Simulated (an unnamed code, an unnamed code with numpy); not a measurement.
# La2O3: Seebeck coefficient, 600 K against p-type doping, fitted and tested on a withheld row

System: La2O3, 2 La and 3 O in the cell, space group P-3m1. Cell as run: a = 3.906, b = 3.906, c = 6.040 Å, angles 90.0, 90.0, 120.0°, 5 atoms. From the study “Band extrema and thermoelectric coefficients of La2O3”.

Method: DFT PBEsol, scalar-relativistic, plane waves, PAW; PAW set soft_1 (unnamed code). Settings shared by all rows: cutoff 600 eV. A second conduction valley lies only 0.019 eV higher, about kT at 300 K or less and within the error of the functional, so it shares the electrons and the place of the minimum is not settled. The order of the valleys is fragile: by their volume potentials in PBEsol the M valley drops below the K valley at a volume change of about -3.0 %. Semilocal functionals usually give gaps that are too small, and light masses that are too light along with them. Spin–orbit coupling is left out, which can shift and split bands of the heavier elements.

Boltzmann transport in rigid bands with a constant relaxation time, without phonon drag. Mean of the diagonal.

The table, with one value held back:

```csv
p-type doping (cm⁻³),"Seebeck coefficient, 600 K (μV/K)"
1.000e17,1029.7
1.000e18,831.3
3.000e18,736.6
1.000e19,632.9
3.000e19,538.4
1.000e20,435.0
3.000e20,?
1.000e21,241.5
```

Q: Fit the rows given and predict the Seebeck coefficient, 600 K at p-type doping = 3.000e20 cm⁻³.

**Law.** For a non-degenerate semiconductor the Seebeck coefficient moves by (k/e) ln 10 = 198 μV/K for each decade of carriers, a straight line in log10 n. Only rows with |S| over 200 μV/K (a picked bound, near the onset of degeneracy) and past any maximum of |S| are used. In symbols, S = c0 + c1 log10 n, with Seebeck coefficient, 600 K in μV/K.

**Fit.** Least squares on 7 rows: the means are 18.9934 for log10 n and 635.057 for the value; the sums about the means are Sxx = 10.5008 and Sxy = -2071.91. So c1 = Sxy/Sxx = -197.311 and c0 = 635.057 − c1 × 18.9934 = 4382.67.

```csv
p-type doping (cm⁻³),log10 n,computed,fit,computed − fit
1.000e17,17,1029.7,1028.38,1.32
1.000e18,18,831.3,831.07,0.23
3.000e18,18.477,736.6,736.95,-0.35
1.000e19,19,632.9,633.76,-0.86
3.000e19,19.477,538.4,539.64,-1.24
1.000e20,20,435.0,436.45,-1.45
1.000e21,21,241.5,239.14,2.36
```

The slope is -197 μV/K a decade, 99 % of the non-degenerate 198.

**Prediction.** At p-type doping = 3.000e20 cm⁻³, log10 n = 20.477, so the law predicts 342.33 μV/K. The computed value is 341.4 μV/K, 0.93 below the prediction (0.3 % of it). The row lies between fitted rows, so this is an interpolation. The miss is smaller than the rms residual of the fit, 1.30.

Wall times in the study that this comes from, which may hold more runs than are used here (unnamed code, PBEsol, La2O3, 5 atoms, k-mesh 6×6×4, cutoff 600 eV), all on 4 threads of Arm Neoverse V2, shared host:

| run | dense mesh | runs | wall time |
| --- | --- | --- | --- |
| SCF | – | 1 | 2.2 s |
| cell relaxation | – | 2 | 7.2 to 13 s each |
| SCF, dense-mesh levels and bands, from a saved state | 12×12×8 | 1 | 7.8 s |
| SCF and states at listed k-points, from a saved state | – | 3 | 2.2 to 12 s each |

Each time is that of one step. Some steps read the files of earlier runs, which need not all be listed here.

[Launcher and loader lines and one remark on files are left out of these logs.]

[Logs are printed without paths, hosts, clocks, repeated set-up lines and the standing remarks that a program may print on its own settings, such as how far it seeks lower states.]

[Hosts, paths, dates, database ids (printed as entryN), source tags and the programs' standing remarks are cut or masked in the printed files.]
